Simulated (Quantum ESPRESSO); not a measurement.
**BP (F-43m): thermal conductivity from displaced supercells**

Wanted: κ(T) of BP with its sensitivity to mesh, solver and scattering.

Program: Quantum ESPRESSO 7.5. Level of theory: DFT LDA, scalar-relativistic, plane waves, GBRV ultrasoft pseudopotentials. Results are calculated unless marked as measured.

## (1) Set-up

It takes space group F-43m (No. 216, cubic). Conventional cell: a = 4.538 Å, b = 4.538 Å, c = 4.538 Å, α = 90.00°, β = 90.00°, γ = 90.00°. B has 4 P at 1.97 Å nearest. P has 4 B at 1.97 Å nearest. Farther neighbours are not listed.

## (2) Probe on a coarse mesh

Before spending time, one coarse run tells the gap and the pressure of the starting cell.

Input file probe.in:

```
 &control
    calculation='scf',
    prefix='x',
    outdir='./tmp',
    pseudo_dir='./pseudo',
    tprnfor=.true.,
    tstress=.true.,
    verbosity='high',
 /
 &system
    ibrav=0,
    nat=2,
    ntyp=2,
    ecutwfc=40.0,
    ecutrho=240.0,
    occupations='smearing',
    smearing='gaussian',
    degauss=0.01,
 /
 &electrons
    conv_thr=1.0d-07,
    mixing_beta=0.7,
    electron_maxstep=100,
 /
ATOMIC_SPECIES
 B      10.8100  B.upf
 P      30.9738  P.upf
CELL_PARAMETERS angstrom
     0.000000000    2.269000000    2.269000000
     2.269000000    0.000000000    2.269000000
     2.269000000    2.269000000    0.000000000
ATOMIC_POSITIONS crystal
 B      0.000000000   0.000000000   0.000000000
 P      0.250000000   0.250000000   0.250000000
K_POINTS automatic
 6 6 6 0 0 0
```

Command:

```bash
OMP_NUM_THREADS=1 mpirun -n 8 pw.x -nk 8 -in probe.in > probe.out
```

Output:

```text
Program PWSCF v.7.5

     This program is part of the open-source Quantum ESPRESSO suite
     for quantum simulation of materials; please cite
         "P. Giannozzi et al., J. Phys.:Condens. Matter 21 395502 (2009);
         "P. Giannozzi et al., J. Phys.:Condens. Matter 29 465901 (2017);
         "P. Giannozzi et al., J. Chem. Phys. 152 154105 (2020);
     in publications or presentations arising from this work. More details at

     Message from routine setup:
     using ibrav=0 with symmetry is DISCOURAGED, use correct ibrav instead

     G-vector sticks info
     --------------------
     sticks:   dense  smooth     PW     G-vecs:    dense   smooth      PW
     Sum         595     409    127                 9841     5329     965

     Using Slab Decomposition

     bravais-lattice index     =            0
     lattice parameter (alat)  =       6.0638  a.u.
     unit-cell volume          =     157.6631 (a.u.)^3
     number of atoms/cell      =            2
     number of atomic types    =            2
     number of electrons       =         8.00
     number of Kohn-Sham states=            8
     kinetic-energy cutoff     =      40.0000  Ry
     charge density cutoff     =     240.0000  Ry
     scf convergence threshold =      1.0E-07
     mixing beta               =       0.7000
     number of iterations used =            8  plain     mixing
     Exchange-correlation=  SLA  PZ   NOGX NOGC
                           (   1   1   0   0   0   0   0)

     celldm(1)=   6.063849  celldm(2)=   0.000000  celldm(3)=   0.000000
     celldm(4)=   0.000000  celldm(5)=   0.000000  celldm(6)=   0.000000

     crystal axes: (cart. coord. in units of alat)
               a(1) = (   0.000000   0.707107   0.707107 )
               a(2) = (   0.707107   0.000000   0.707107 )
               a(3) = (   0.707107   0.707107   0.000000 )

     reciprocal axes: (cart. coord. in units 2 pi/alat)
               b(1) = ( -0.707107  0.707107  0.707107 )
               b(2) = (  0.707107 -0.707107  0.707107 )
               b(3) = (  0.707107  0.707107 -0.707107 )

     PseudoPot. # 1 for B  read from file:
     ./pseudo/B.upf
     Pseudo is Ultrasoft + core correction, Zval =  3.0
     Using radial grid of  781 points,  4 beta functions with:
                l(1) =   0
                l(2) =   0
                l(3) =   1
                l(4) =   1
     Q(r) pseudized with  8 coefficients,  rinner =    1.100   1.100   1.100

     PseudoPot. # 2 for P  read from file:
     ./pseudo/P.upf
     Pseudo is Ultrasoft + core correction, Zval =  5.0
     Using radial grid of  903 points,  6 beta functions with:
                l(1) =   0
                l(2) =   0
                l(3) =   1
                l(4) =   1
                l(5) =   2
                l(6) =   2
     Q(r) pseudized with  8 coefficients,  rinner =    1.300   1.300   1.300
                                                       1.300   1.300

     atomic species   valence    mass     pseudopotential
     B                 3.00    10.81000     B ( 1.00)
     P                 5.00    30.97380     P ( 1.00)

     24 Sym. Ops. (no inversion) found

                                    s                        frac. trans.

      isym =  1     identity

 cryst.   s( 1) = (     1          0          0      )
                  (     0          1          0      )
                  (     0          0          1      )

 cart.    s( 1) = (  1.0000000 -0.0000000  0.0000000 )
                  ( -0.0000000  1.0000000  0.0000000 )
                  ( -0.0000000  0.0000000  1.0000000 )

      isym =  2     180 deg rotation - cart. axis [0,0,1]

 cryst.   s( 2) = (     0          1         -1      )
                  (     1          0         -1      )
                  (     0          0         -1      )

 cart.    s( 2) = ( -1.0000000  0.0000000  0.0000000 )
                  (  0.0000000 -1.0000000  0.0000000 )
                  (  0.0000000 -0.0000000  1.0000000 )

      isym =  3     180 deg rotation - cart. axis [0,1,0]

 cryst.   s( 3) = (     0         -1          1      )
                  (     0         -1          0      )
                  (     1         -1          0      )

 cart.    s( 3) = ( -1.0000000 -0.0000000 -0.0000000 )
                  (  0.0000000  1.0000000 -0.0000000 )
                  (  0.0000000  0.0000000 -1.0000000 )

      isym =  4     180 deg rotation - cart. axis [1,0,0]

 cryst.   s( 4) = (    -1          0          0      )
                  (    -1          0          1      )
                  (    -1          1          0      )

 cart.    s( 4) = (  1.0000000  0.0000000 -0.0000000 )
                  ( -0.0000000 -1.0000000 -0.0000000 )
                  ( -0.0000000 -0.0000000 -1.0000000 )

      isym =  5     120 deg rotation - cart. axis [-1,-1,-1]

 cryst.   s( 5) = (     0          0          1      )
[...]
cart.    s( 5) = (  0.0000000  1.0000000 -0.0000000 )
[...]
isym =  6     120 deg rotation - cart. axis [-1,1,1]

 cryst.   s( 6) = (     1         -1          0      )
[...]
cart.    s( 6) = ( -0.0000000 -1.0000000 -0.0000000 )
[...]
isym =  7     120 deg rotation - cart. axis [1,1,-1]

 cryst.   s( 7) = (    -1          1          0      )
[...]
cart.    s( 7) = ( -0.0000000  1.0000000  0.0000000 )
[...]
isym =  8     120 deg rotation - cart. axis [1,-1,1]

 cryst.   s( 8) = (     0          0         -1      )
[...]
cart.    s( 8) = (  0.0000000 -1.0000000  0.0000000 )
[...]
isym =  9     120 deg rotation - cart. axis [1,1,1]

 cryst.   s( 9) = (     0          1          0      )
[...]
cart.    s( 9) = ( -0.0000000  0.0000000  1.0000000 )
[...]
isym = 10     120 deg rotation - cart. axis [-1,1,-1]

 cryst.   s(10) = (    -1          0          1      )
[...]
cart.    s(10) = (  0.0000000 -0.0000000  1.0000000 )
[...]
isym = 11     120 deg rotation - cart. axis [1,-1,-1]

 cryst.   s(11) = (     1          0         -1      )
[...]
cart.    s(11) = (  0.0000000  0.0000000 -1.0000000 )
[...]
isym = 12     120 deg rotation - cart. axis [-1,-1,1]

 cryst.   s(12) = (     0         -1          0      )
[...]
cart.    s(12) = ( -0.0000000 -0.0000000 -1.0000000 )
[...]
isym = 13     inv. 180 deg rotation - cart. axis [1,1,0]

[...]
occupation numbers
     1.0000   1.0000   1.0000   1.0000   0.0000   0.0000   0.0000   0.0000

          k = 0.1179 0.1179-0.1179 (   661 PWs)   bands (ev):

    -5.8858   6.1981   8.3570   8.3570  12.9976  13.2886  13.2886  17.6234

     occupation numbers
     1.0000   1.0000   1.0000   1.0000   0.0000   0.0000   0.0000   0.0000

          k = 0.2357 0.2357-0.2357 (   658 PWs)   bands (ev):

    -4.4688   2.3114   7.5577   7.5577  12.8916  13.8306  13.8306  18.9493

     occupation numbers
     1.0000   1.0000   1.0000   1.0000   0.0000   0.0000   0.0000   0.0000

          k =-0.3536-0.3536 0.3536 (   652 PWs)   bands (ev):

    -3.0526   0.0039   7.2700   7.2700  12.7833  13.6831  13.6831  18.9402

     occupation numbers
     1.0000   1.0000   1.0000   1.0000   0.0000   0.0000   0.0000   0.0000

          k = 0.2357 0.0000-0.0000 (   673 PWs)   bands (ev):

    -5.7191   7.1163   7.2900   7.2900  11.4076  14.8277  14.8277  15.8414

     occupation numbers
     1.0000   1.0000   1.0000   1.0000   0.0000   0.0000   0.0000   0.0000

          k = 0.3536 0.1179-0.1179 (   675 PWs)   bands (ev):

    -4.5967   3.7332   6.4950   6.5085  11.9035  15.1424  15.5856  15.8937

     occupation numbers
     1.0000   1.0000   1.0000   1.0000   0.0000   0.0000   0.0000   0.0000

          k =-0.2357-0.4714 0.4714 (   678 PWs)   bands (ev):

    -2.9056   0.7096   5.4531   6.4487  12.2461  15.3216  15.4101  17.8436

     occupation numbers
     1.0000   1.0000   1.0000   1.0000   0.0000   0.0000   0.0000   0.0000

          k =-0.1179-0.3536 0.3536 (   672 PWs)   bands (ev):

    -3.4570   1.5530   5.0009   7.1333  12.9066  14.7752  15.2572  18.7465

     occupation numbers
     1.0000   1.0000   1.0000   1.0000   0.0000   0.0000   0.0000   0.0000

          k = 0.0000-0.2357 0.2357 (   662 PWs)   bands (ev):

[...]
occupation numbers
[...]
k = 0.4714 0.0000-0.0000 (   680 PWs)   bands (ev):

[...]
occupation numbers
[...]
k =-0.1179-0.5893 0.5893 (   674 PWs)   bands (ev):

[...]
occupation numbers
[...]
k =-0.0000-0.4714 0.4714 (   680 PWs)   bands (ev):

[...]
occupation numbers
[...]
k =-0.7071 0.0000 0.0000 (   692 PWs)   bands (ev):

    -1.5564   0.5308   4.9101   4.9101  10.3173  10.5576  20.9677  20.9677

     occupation numbers
     1.0000   1.0000   1.0000   1.0000   0.0000   0.0000   0.0000   0.0000

          k =-0.2357-0.4714 0.7071 (   670 PWs)   bands (ev):

    -3.2491   2.5533   4.0115   5.7545  12.9587  14.4448  15.4571  18.4259

     occupation numbers
     1.0000   1.0000   1.0000   1.0000   0.0000   0.0000   0.0000   0.0000

          k =-0.1179-0.3536 0.5893 (   682 PWs)   bands (ev):

    -1.9481   0.9628   3.5255   5.0361  13.4364  14.6734  17.5142  18.0903

     occupation numbers
     1.0000   1.0000   1.0000   1.0000   0.0000   0.0000   0.0000   0.0000

          k =-0.7071 0.2357 0.0000 (   682 PWs)   bands (ev):

    -1.3521   0.9053   3.7085   3.8226  12.7927  13.3628  18.0653  18.6766

     occupation numbers
     1.0000   1.0000   1.0000   1.0000   0.0000   0.0000   0.0000   0.0000

     the Fermi energy is     9.6417 ev

!    total energy              =     -22.00833859 Ry
     estimated scf accuracy    <          5.7E-09 Ry
     smearing contrib. (-TS)   =      -0.00000000 Ry
     internal energy E=F+TS    =     -22.00833859 Ry

     The total energy is F=E-TS. E is the sum of the following terms:
     one-electron contribution =       6.69659763 Ry
     hartree contribution      =       1.26204087 Ry
     xc contribution           =      -8.98373754 Ry
     ewald contribution        =     -20.98323955 Ry

     convergence has been achieved in   6 iterations

     Forces acting on atoms (cartesian axes, Ry/au):

     atom    1 type  1   force =     0.00000000    0.00000000    0.00000000
     atom    2 type  2   force =     0.00000000    0.00000000    0.00000000
     The non-local contrib.  to forces
     atom    1 type  1   force =    -0.00000000   -0.00000000    0.00000000
     atom    2 type  2   force =     0.00000000    0.00000000    0.00000000
     The ionic contribution  to forces
     atom    1 type  1   force =    -0.00000000    0.00000000    0.00000000
     atom    2 type  2   force =    -0.00000000    0.00000000   -0.00000000
     The local contribution  to forces
     atom    1 type  1   force =    -0.00000000   -0.00000000   -0.00000000
     atom    2 type  2   force =    -0.00000000   -0.00000000    0.00000000
     The core correction contribution to forces
     atom    1 type  1   force =     0.00000000   -0.00000000    0.00000000
     atom    2 type  2   force =     0.00000000   -0.00000000   -0.00000000
     The Hubbard contrib.    to forces
     atom    1 type  1   force =     0.00000000    0.00000000    0.00000000
     atom    2 type  2   force =     0.00000000    0.00000000    0.00000000
     The SCF correction term to forces
     atom    1 type  1   force =    -0.00000000    0.00000000    0.00000000
     atom    2 type  2   force =     0.00000000   -0.00000000   -0.00000000

     Total force =     0.000000     Total SCF correction =     0.000000

     Computing stress (Cartesian axis) and pressure

          total   stress  (Ry/bohr**3)                   (kbar)     P=      -48.06
  -0.00032668   0.00000000   0.00000000          -48.06        0.00        0.00
   0.00000000  -0.00032668   0.00000000            0.00      -48.06        0.00
   0.00000000   0.00000000  -0.00032668            0.00        0.00      -48.06

     kinetic stress (kbar)   5532.62      0.00      0.00
                                0.00   5532.62      0.00
                                0.00      0.00   5532.62

     local   stress (kbar)   -876.60      0.00     -0.00
                                0.00   -876.60     -0.00
                               -0.00     -0.00   -876.60

     nonloc. stress (kbar)   3395.93     -0.00      0.00
                               -0.00   3395.93      0.00
                                0.00      0.00   3395.93

     hartree stress (kbar)    392.51     -0.00      0.00
                               -0.00    392.51      0.00
                                0.00      0.00    392.51

     exc-cor stress (kbar)   1180.57      0.00      0.00
                                0.00   1180.57      0.00
                                0.00      0.00   1180.57

     corecor stress (kbar)  -3147.06      0.00      0.00
                                0.00  -3147.06      0.00
                                0.00      0.00  -3147.06

     ewald   stress (kbar)  -6526.03      0.00      0.00
                                0.00  -6526.03      0.00
                                0.00      0.00  -6526.03

     hubbard stress (kbar)      0.00      0.00      0.00
                                0.00      0.00      0.00
                                0.00      0.00      0.00

     DFT-D   stress (kbar)      0.00      0.00      0.00
[...]
XDM     stress (kbar)      0.00      0.00      0.00
[...]
dft-nl  stress (kbar)      0.00      0.00      0.00
                                0.00      0.00      0.00
                                0.00      0.00      0.00

     TS-vdW  stress (kbar)      0.00      0.00      0.00
                                0.00      0.00      0.00
                                0.00      0.00      0.00

     MDB     stress (kbar)      0.00      0.00      0.00
                                0.00      0.00      0.00
                                0.00      0.00      0.00

     3D-RISM stress (kbar)      0.00      0.00      0.00
                                0.00      0.00      0.00
                                0.00      0.00      0.00

     Writing all to output data dir ./tmp/x.save/ :
     XML data file, charge density, pseudopotentials, collected wavefunctions

   JOB DONE.
```

Run time: 1.1 s. Hardware: 8 MPI ranks of Arm Neoverse V2, shared host; 7.7 s of CPU time.

A gap read on the k-mesh alone can miss the band edges.

This step gave:

```yaml
volume_per_atom: 11.68 Å³
pressure: -4.806 GPa
gap_on_the_k_mesh: 1.298 eV
```

The start is under -4.8 GPa at this level and looks like an insulator or semiconductor on this mesh.

(Part 1 of 5 ends here.)

[Logs are printed without paths, hosts, clocks, repeated set-up lines and the standing remarks that a program may print on its own settings, such as how far it seeks lower states.]

[Hosts, paths, dates, database ids (printed as entryN), source tags and the programs' standing remarks are cut or masked in the printed files.]

[A step with changed settings may run another functional than the one named; its input shows which.]

[Of the runs on displaced cells, only some may be shown.]
